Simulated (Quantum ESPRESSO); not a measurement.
# MnBr2 with spin–orbit coupling along several axes

Wanted: the anisotropy energy of MnBr2 and its cost.

Method: PBE; plane waves with PseudoDojo 0.4.1 SR PBE standard potentials, then spin–orbit coupling on the fully relativistic files of the same set, in Quantum ESPRESSO 7.5.

## 1. Starting point

Symmetry: R-3m, No. 166, trigonal system. The conventional cell has a = 3.875 Å, b = 3.875 Å, c = 19.810 Å, α = 90.00°, β = 90.00°, γ = 120.00°. Nearest to Mn lie 6 Br at 2.70 Å. Nearest to Br lie 3 Mn at 2.70 Å. Farther neighbours and most contacts between anions are not listed.

The cell comes from Materials Project 2023-11-01, a database of computed structures, and need not be the stable phase.

## 2. Collinear run on scalar-relativistic files

The input, pw.in:

```
&CONTROL
  calculation = 'scf'
  prefix = 'pwscf'
  outdir = './tmp'
  pseudo_dir = './pseudo'
  disk_io = 'low'
/
&SYSTEM
  ibrav = 0
  celldm(1) = 8
  nat = 3
  ntyp = 2
  ecutwfc = 72
  nbnd = 24
  occupations = 'smearing'
  smearing = 'fd'
  degauss = 0.00367493
  nspin = 2
  starting_magnetization(1) = 0.3
  starting_magnetization(2) = 0
/
&ELECTRONS
  conv_thr = 6d-11
  electron_maxstep = 150
  mixing_beta = 0.3
/
ATOMIC_SPECIES
Mn     54.9380 Mn.upf
Br     79.9040 Br.upf
CELL_PARAMETERS alat
   0.4576090468338    0.2642007063644    1.5597806854324
  -0.4576090468338    0.2642007063644    1.5597806854324
   0.0000000000000   -0.5284014127524    1.5597806854324
ATOMIC_POSITIONS crystal
Mn      0.0000000000    0.0000000000    0.0000000000
Br      0.7426090400    0.7426090400    0.7426090400
Br      0.2573909600    0.2573909600    0.2573909600
K_POINTS automatic
6 6 6 0 0 0
```

Started as:

```sh
$ OMP_NUM_THREADS=1 mpirun -n 4 pw.x -nk 4 -in pw.in > pw.out
```

Numbers of over 12 decimals in the logs are rounded to 6 here.

Output:

```text
Program PWSCF v.7.5 starts

     Message from routine setup:
     using ibrav=0 with symmetry is DISCOURAGED, use correct ibrav instead

     K-points division:     npool     =       4
     Subspace diagonalization in iterative solution of the eigenvalue problem:

     G-vector sticks info
     --------------------
     sticks:   dense  smooth     PW     G-vecs:    dense   smooth      PW
     Sum        2123    2123    635                47803    47803    7933

     Using Slab Decomposition

     bravais-lattice index     =            0
     lattice parameter (alat)  =       8.0000  a.u.
     unit-cell volume          =     579.3131 (a.u.)^3
     number of atoms/cell      =            3
     number of atomic types    =            2
     number of electrons       =        29.00
     number of Kohn-Sham states=           24
     kinetic-energy cutoff     =      72.0000  Ry
     charge density cutoff     =     288.0000  Ry
     scf convergence threshold =      6.0E-11
     mixing beta               =       0.3000
     number of iterations used =            8  plain     mixing
     Exchange-correlation= PBE
                           (   1   4   3   4   0   0   0)

     celldm(1)=   8.000000  celldm(2)=   0.000000  celldm(3)=   0.000000
     celldm(4)=   0.000000  celldm(5)=   0.000000  celldm(6)=   0.000000

     crystal axes: (cart. coord. in units of alat)
               a(1) = (   0.457609   0.264201   1.559781 )
               a(2) = (  -0.457609   0.264201   1.559781 )
               a(3) = (   0.000000  -0.528401   1.559781 )

     reciprocal axes: (cart. coord. in units 2 pi/alat)
               b(1) = (  1.092636  0.630834  0.213705 )
               b(2) = ( -1.092636  0.630834  0.213705 )
               b(3) = (  0.000000 -1.261667  0.213705 )

     PseudoPot. # 1 for Mn read from file:
     Mn.upf
     Pseudo is Norm-conserving + core correction, Zval = 15.0
     Generated using ONCVPSP code by D. R. Hamann
     Using radial grid of 1464 points,  6 beta functions with:
                l(1) =   0
                l(2) =   0
                l(3) =   1
                l(4) =   1
                l(5) =   2
                l(6) =   2

     PseudoPot. # 2 for Br read from file:
     Br.upf
     Pseudo is Norm-conserving + core correction, Zval =  7.0
     Generated using ONCVPSP code by D. R. Hamann
     Using radial grid of 1098 points,  6 beta functions with:
                l(1) =   0
                l(2) =   0
                l(3) =   1
                l(4) =   1
                l(5) =   2
                l(6) =   2

     atomic species   valence    mass     pseudopotential
     Mn               15.00    54.93800     Mn( 1.00)
     Br                7.00    79.90400     Br( 1.00)

     Starting magnetic structure
     atomic species   magnetization
     Mn              0.300
     Br              0.000

     12 Sym. Ops., with inversion, found

   Cartesian axes

     site n.     atom                  positions (alat units)
         1        Mn     tau(   1) = (   0.0000000   0.0000000   0.0000000  )
         2        Br     tau(   2) = (  -0.0000000  -0.0000000   3.4749217  )
         3        Br     tau(   3) = (  -0.0000000  -0.0000000   1.2044203  )

     number of k points=    32  Fermi-Dirac smearing, width (Ry)=  0.0037
                       cart. coord. in units 2pi/alat
        k(    1) = (   0.0000000   0.0000000   0.0000000), wk =   0.0046296
        k(    2) = (   0.0000000  -0.2102778   0.0356175), wk =   0.0277778
        k(    3) = (   0.0000000  -0.4205557   0.0712351), wk =   0.0277778
        k(    4) = (   0.0000000   0.6308335  -0.1068526), wk =   0.0138889
        k(    5) = (  -0.1821060  -0.1051389   0.0712351), wk =   0.0277778
        [... 27 further k-points ...]

     Dense  grid:    47803 G-vectors     FFT dimensions: (  72,  72,  72)

     Generating pointlists ...
     new r_m :   0.2627 (alat units)  2.1014 (a.u.) for type    1
     new r_m :   0.2627 (alat units)  2.1014 (a.u.) for type    2

     Initial potential from superposition of free atoms

     starting charge      28.9994, renormalised to      29.0000
     Starting wfcs are   18 randomized atomic wfcs +    6 random wfcs

     Self-consistent Calculation

     iteration #  1     ecut=    72.00 Ry     beta= 0.30
     Davidson diagonalization with overlap
     ethr =  1.00E-02,  avg # of iterations =  6.7

     Threshold (ethr) on eigenvalues was too large:
     Diagonalizing with lowered threshold

     Davidson diagonalization with overlap
     ethr =  2.54E-04,  avg # of iterations =  3.7

     total energy              =    -280.92041593 Ry
     estimated scf accuracy    <       0.07370677 Ry

     total magnetization       =     5.00 Bohr mag/cell
     absolute magnetization    =     5.00 Bohr mag/cell

     iteration #  2     ecut=    72.00 Ry     beta= 0.30
     Davidson diagonalization with overlap
     ethr =  2.54E-04,  avg # of iterations =  1.2

     total energy              =    -280.93283160 Ry
     estimated scf accuracy    <       0.02771289 Ry

     total magnetization       =     5.00 Bohr mag/cell
     absolute magnetization    =     5.00 Bohr mag/cell

     iteration #  3     ecut=    72.00 Ry     beta= 0.30
     Davidson diagonalization with overlap
     ethr =  9.56E-05,  avg # of iterations =  1.3

     total energy              =    -280.93915706 Ry
     estimated scf accuracy    <       0.00813406 Ry

     total magnetization       =     5.00 Bohr mag/cell
     absolute magnetization    =     5.00 Bohr mag/cell

     [... further iterations left out ...]

     iteration #  9     ecut=    72.00 Ry     beta= 0.30
     Davidson diagonalization with overlap
     ethr =  7.30E-11,  avg # of iterations =  3.2

     total energy              =    -280.94035131 Ry
     estimated scf accuracy    <          7.0E-09 Ry

     total magnetization       =     5.00 Bohr mag/cell
     absolute magnetization    =     5.00 Bohr mag/cell

     iteration # 10     ecut=    72.00 Ry     beta= 0.30
     Davidson diagonalization with overlap
     ethr =  2.40E-11,  avg # of iterations =  2.0

     total energy              =    -280.94035132 Ry
     estimated scf accuracy    <          5.6E-10 Ry

     total magnetization       =     5.00 Bohr mag/cell
     absolute magnetization    =     5.00 Bohr mag/cell

     iteration # 11     ecut=    72.00 Ry     beta= 0.30
     Davidson diagonalization with overlap
     ethr =  1.93E-12,  avg # of iterations =  2.2

     total energy              =    -280.94035132 Ry
     estimated scf accuracy    <          1.1E-10 Ry

     total magnetization       =     5.00 Bohr mag/cell
     absolute magnetization    =     5.00 Bohr mag/cell

     iteration # 12     ecut=    72.00 Ry     beta= 0.30
     Davidson diagonalization with overlap
     ethr =  3.96E-13,  avg # of iterations =  2.0

     Magnetic moment per site  (integrated on atomic sphere of radius R)
     atom   1 (R=0.263)  charge= 13.2826  magn=  4.4415
     atom   2 (R=0.263)  charge=  5.2503  magn=  0.1068
     atom   3 (R=0.263)  charge=  5.2503  magn=  0.1068

     End of self-consistent calculation

     [... lines left out ...]
     the Fermi energy is     4.9946 ev

!    total energy              =    -280.94035132 Ry
     estimated scf accuracy    <          9.0E-12 Ry
     smearing contrib. (-TS)   =      -0.00000000 Ry
     internal energy E=F+TS    =    -280.94035132 Ry

     The total energy is F=E-TS. E is the sum of the following terms:
     one-electron contribution =    -214.36464999 Ry
     hartree contribution      =     115.21421034 Ry
     xc contribution           =     -57.49651317 Ry
     ewald contribution        =    -124.29339850 Ry

     total magnetization       =     5.00 Bohr mag/cell
     absolute magnetization    =     5.00 Bohr mag/cell

     convergence has been achieved in  12 iterations

=------------------------------------------------------------------------------=
   JOB DONE.
=------------------------------------------------------------------------------=
```

Elapsed: 97 s, on 4 MPI ranks of Arm Neoverse V2, shared host; peak memory 0.61 GiB.

Spin moment in the atom's sphere by atom:

```
atom  spin moment in the atom's sphere (μB)
 Mn1                                   4.44
 Br2                                   0.11
 Br3                                   0.11
```

Read from the output:

| Item | Value |
| --- | --- |
| smearing term TS | 8.81e-9 eV |
| magnetization | 5 μB |
| absolute magnetization | 5 μB |
| final state | ferromagnetic |

## 3. One pass along [001] on 4×4×4

Each pass runs in a folder of its own that holds a copy of a collinear save from that input. The collinear spin density is turned to the axis, and its potential is diagonalised once with spin–orbit coupling on fully relativistic PseudoDojo files; the sums over occupied states, with the smearing term, are then compared.

The input, pass.in:

```
&CONTROL
  calculation = 'nscf'
  prefix = 'pwscf'
  outdir = './tmp'
  pseudo_dir = './pseudo_fr'
  disk_io = 'low'
/
&SYSTEM
  ibrav = 0
  celldm(1) = 8
  nat = 3
  ntyp = 2
  ecutwfc = 72
  nbnd = 44
  occupations = 'smearing'
  smearing = 'fd'
  degauss = 0.00367493
  noncolin = .true.
  lspinorb = .true.
  lforcet = .true.
  starting_magnetization(1) = 0.3
  angle1(1) = 0
  angle2(1) = -0
  starting_magnetization(2) = 0
  angle1(2) = 0
  angle2(2) = -0
/
&ELECTRONS
  conv_thr = 6d-11
  electron_maxstep = 150
  mixing_beta = 0.3
  startingpot = 'file'
  startingwfc = 'random'
  diago_thr_init = 1d-09
  diago_full_acc = .true.
/
ATOMIC_SPECIES
Mn     54.9380 Mn.upf
Br     79.9040 Br.upf
CELL_PARAMETERS alat
   0.4576090468338    0.2642007063644    1.5597806854324
  -0.4576090468338    0.2642007063644    1.5597806854324
   0.0000000000000   -0.5284014127524    1.5597806854324
ATOMIC_POSITIONS crystal
Mn      0.0000000000    0.0000000000    0.0000000000
Br      0.7426090400    0.7426090400    0.7426090400
Br      0.2573909600    0.2573909600    0.2573909600
K_POINTS automatic
4 4 4 0 0 0
```

Started as:

```sh
$ OMP_NUM_THREADS=1 mpirun -n 4 pw.x -nk 4 -in pass.in > pass.out
```

Output:

```text
[banner, memory and clock lines left out]
Program PWSCF v.7.5 starts

     Fixed quantization axis for GGA:     0.000000   -0.000000    1.000000
     Message from routine setup:
     using ibrav=0 with symmetry is DISCOURAGED, use correct ibrav instead

     bravais-lattice index     =            0
     lattice parameter (alat)  =       8.0000  a.u.
     unit-cell volume          =     579.3131 (a.u.)^3
     number of atoms/cell      =            3
     number of atomic types    =            2
     number of electrons       =        29.00
     number of Kohn-Sham states=           44
     kinetic-energy cutoff     =      72.0000  Ry
     charge density cutoff     =     288.0000  Ry
     Exchange-correlation= PBE
                           (   1   4   3   4   0   0   0)
     Noncollinear calculation with spin-orbit

     [... lines left out ...]
     PseudoPot. # 1 for Mn read from file:
     Mn.upf
     Pseudo is Norm-conserving + core correction, Zval = 15.0

     PseudoPot. # 2 for Br read from file:
     Br.upf
     Pseudo is Norm-conserving + core correction, Zval =  7.0

     atomic species   valence    mass     pseudopotential
     Mn               15.00    54.93800     Mn( 1.00)
     Br                7.00    79.90400     Br( 1.00)

     12 Sym. Ops., with inversion, found

   Cartesian axes

     site n.     atom                  positions (alat units)
         1        Mn     tau(   1) = (   0.0000000   0.0000000   0.0000000  )
         2        Br     tau(   2) = (  -0.0000000  -0.0000000   3.4749217  )
         3        Br     tau(   3) = (  -0.0000000  -0.0000000   1.2044203  )

     number of k points=    13  Fermi-Dirac smearing, width (Ry)=  0.0037

     Dense  grid:    47803 G-vectors     FFT dimensions: (  72,  72,  72)

     Generating pointlists ...
     new r_m :   0.2627 (alat units)  2.1014 (a.u.) for type    1
     new r_m :   0.2627 (alat units)  2.1014 (a.u.) for type    2
     Message from routine read_rhog:
     some spin components not found

 -----------
Spin angles Theta, Phi (degree) =   0.0000 -0.0000
 -----------

     The potential is recalculated from file :
     [... lines left out ...]
     Starting wfcs are random

     Band Structure Calculation
     Davidson diagonalization with overlap

     ethr =  1.00E-09,  avg # of iterations = 47.5

     End of band structure calculation

------
 eband, Ef (eV) =   -422.848031        5.036524
------
     [... lines left out ...]
     the Fermi energy is     5.0365 ev
     (compare with:     4.9946 eV, computed in scf)
```

Run time: 82 s. Hardware: 4 MPI ranks; peak memory 0.68 GiB.

## 4. One pass along [100] on 4×4×4

pass.in: that of step 3 with these lines changed.

```diff
@@ -21,7 +21,7 @@
   starting_magnetization(1) = 0.3
-  angle1(1) = 0
-  angle2(1) = -0
+  angle1(1) = 90
+  angle2(1) = 0
   starting_magnetization(2) = 0
-  angle1(2) = 0
-  angle2(2) = -0
+  angle1(2) = 90
+  angle2(2) = 0
 /
```

Output:

```text
     [... lines left out ...]
Program PWSCF v.7.5 starts
     [... lines left out ...]
     number of atoms/cell      =            3
     [... lines left out ...]
     number of electrons       =        29.00
     number of Kohn-Sham states=           44
     kinetic-energy cutoff     =      72.0000  Ry
     charge density cutoff     =     288.0000  Ry
     [... lines left out ...]
     Noncollinear calculation with spin-orbit
     [... lines left out ...]
      4 Sym. Ops., with inversion, found
     [... lines left out ...]
     number of k points=    24  Fermi-Dirac smearing, width (Ry)=  0.0037
     [... lines left out ...]
Spin angles Theta, Phi (degree) =  90.0000  0.0000
     [... lines left out ...]
 eband, Ef (eV) =   -422.847997        5.010525
     [... lines left out ...]
     the Fermi energy is     5.0105 ev
     (compare with:     4.9946 eV, computed in scf)
```

Elapsed: 2.1 min, on 4 MPI ranks; peak memory 0.78 GiB; 8.3 min of CPU time.

## 5. One pass along [001] on 8×8×8

pass.in: that of step 4 with these lines changed.

```diff
@@ -21,7 +21,7 @@
   starting_magnetization(1) = 0.3
-  angle1(1) = 90
-  angle2(1) = 0
+  angle1(1) = 0
+  angle2(1) = -0
   starting_magnetization(2) = 0
-  angle1(2) = 90
-  angle2(2) = 0
+  angle1(2) = 0
+  angle2(2) = -0
 /
@@ -48,2 +48,2 @@
 K_POINTS automatic
-4 4 4 0 0 0
+8 8 8 0 0 0
```

Output:

```text
     [... lines left out ...]
Program PWSCF v.7.5 starts
     [... lines left out ...]
     number of atoms/cell      =            3
     [... lines left out ...]
     number of electrons       =        29.00
     number of Kohn-Sham states=           44
     kinetic-energy cutoff     =      72.0000  Ry
     charge density cutoff     =     288.0000  Ry
     [... lines left out ...]
     Noncollinear calculation with spin-orbit
     [... lines left out ...]
     12 Sym. Ops., with inversion, found
     [... lines left out ...]
     number of k points=    65  Fermi-Dirac smearing, width (Ry)=  0.0037
     [... lines left out ...]
Spin angles Theta, Phi (degree) =   0.0000 -0.0000
     [... lines left out ...]
 eband, Ef (eV) =   -422.858793        5.029722
     [... lines left out ...]
     the Fermi energy is     5.0297 ev
     (compare with:     4.9946 eV, computed in scf)
```

The job ended after 5.9 min (4 MPI ranks; peak memory 1.1 GiB).

## 6. One pass along [100] on 8×8×8

pass.in: that of step 5 with these lines changed.

```diff
@@ -21,7 +21,7 @@
   starting_magnetization(1) = 0.3
-  angle1(1) = 0
-  angle2(1) = -0
+  angle1(1) = 90
+  angle2(1) = 0
   starting_magnetization(2) = 0
-  angle1(2) = 0
-  angle2(2) = -0
+  angle1(2) = 90
+  angle2(2) = 0
 /
```

Output:

```text
     [... lines left out ...]
Program PWSCF v.7.5 starts
     [... lines left out ...]
     number of atoms/cell      =            3
     [... lines left out ...]
     number of electrons       =        29.00
     number of Kohn-Sham states=           44
     kinetic-energy cutoff     =      72.0000  Ry
     charge density cutoff     =     288.0000  Ry
     [... lines left out ...]
     Noncollinear calculation with spin-orbit
     [... lines left out ...]
      4 Sym. Ops., with inversion, found
     [... lines left out ...]
     number of k points=   150  Fermi-Dirac smearing, width (Ry)=  0.0037
     [... lines left out ...]
Spin angles Theta, Phi (degree) =  90.0000  0.0000
     [... lines left out ...]
     the Fermi energy is     5.0120 ev
     (compare with:     4.9946 eV, computed in scf)
```

Wall time 16 min (4 MPI ranks); peak memory 1.8 GiB.

## 7. The smearing term

The sum of energies times occupations is what pw.x prints as eband (for fewer than 100 k points). With Fermi–Dirac smearing the quantity to compare holds −TS as well, computed here from the energies and weights in the run's XML file (meV a cell, from the first axis, mesh 8×8×8):

```
 axis  plain sum     −TS  free energy
[001]     0.0000  0.0000       0.0000
[100]     0.0484  0.0000       0.0484
```

## 8. Side by side

A pass yields neither state nor moment: for the force theorem these columns are the collinear run's. Anisotropy, by row:

```
          way   mesh   axis          state  energy less the first axis' (meV a primitive cell)  largest spin moment (μB)  CPU time (s)
force theorem  4x4x4  [001]  ferromagnetic                                                   0                     4.441         328.6
force theorem  4x4x4  [100]  ferromagnetic                                             0.03415                     4.441         496.9
force theorem  8x8x8  [001]  ferromagnetic                                                   0                     4.441          1409
force theorem  8x8x8  [100]  ferromagnetic                                             0.04839                     4.441          3848
```

## 9. Outcome

| Quantity | Value |
| --- | --- |
| state | ferromagnetic |
| largest spin moment | 4.44 μB |
| easy axis of those tried | [001] |
| energy along [100] less [001] (force theorem) | 0.0484 meV a primitive cell, 0.090 MJ/m³ |

On 8×8×8 the smearing term changes the differences by under a twentieth of the largest. The moments prefer [001] among the axes tried. By the force theorem the difference for the second axis goes 0.034 meV on 4×4×4 and 0.048 meV on 8×8×8, so it has not settled with the mesh. Shape anisotropy is not included. The moments were started parallel in the primitive cell; if the crystal orders otherwise, its anisotropy is another. No Hubbard term acts here. In such compounds local and semilocal functionals without one often delocalise the d electrons, and can shrink or lose moments and miss the size, sign and order of the couplings. The cutoff lies under the 96 Ry that these files are usually run at.

[Logs and program files are shortened in this print: banners, set-up blocks, solver, clock and traceback lines can be left out without a mark of their own.]

[Logs are printed without paths, hosts, clocks, repeated set-up lines and the standing remarks that a program may print on its own settings, such as how far it seeks lower states.]

[Hosts, paths, dates, database ids (printed as entryN), source tags and the programs' standing remarks are cut or masked in the printed files.]

[Where a cell is said to come from a database of computed structures, the database is the Materials Project.]
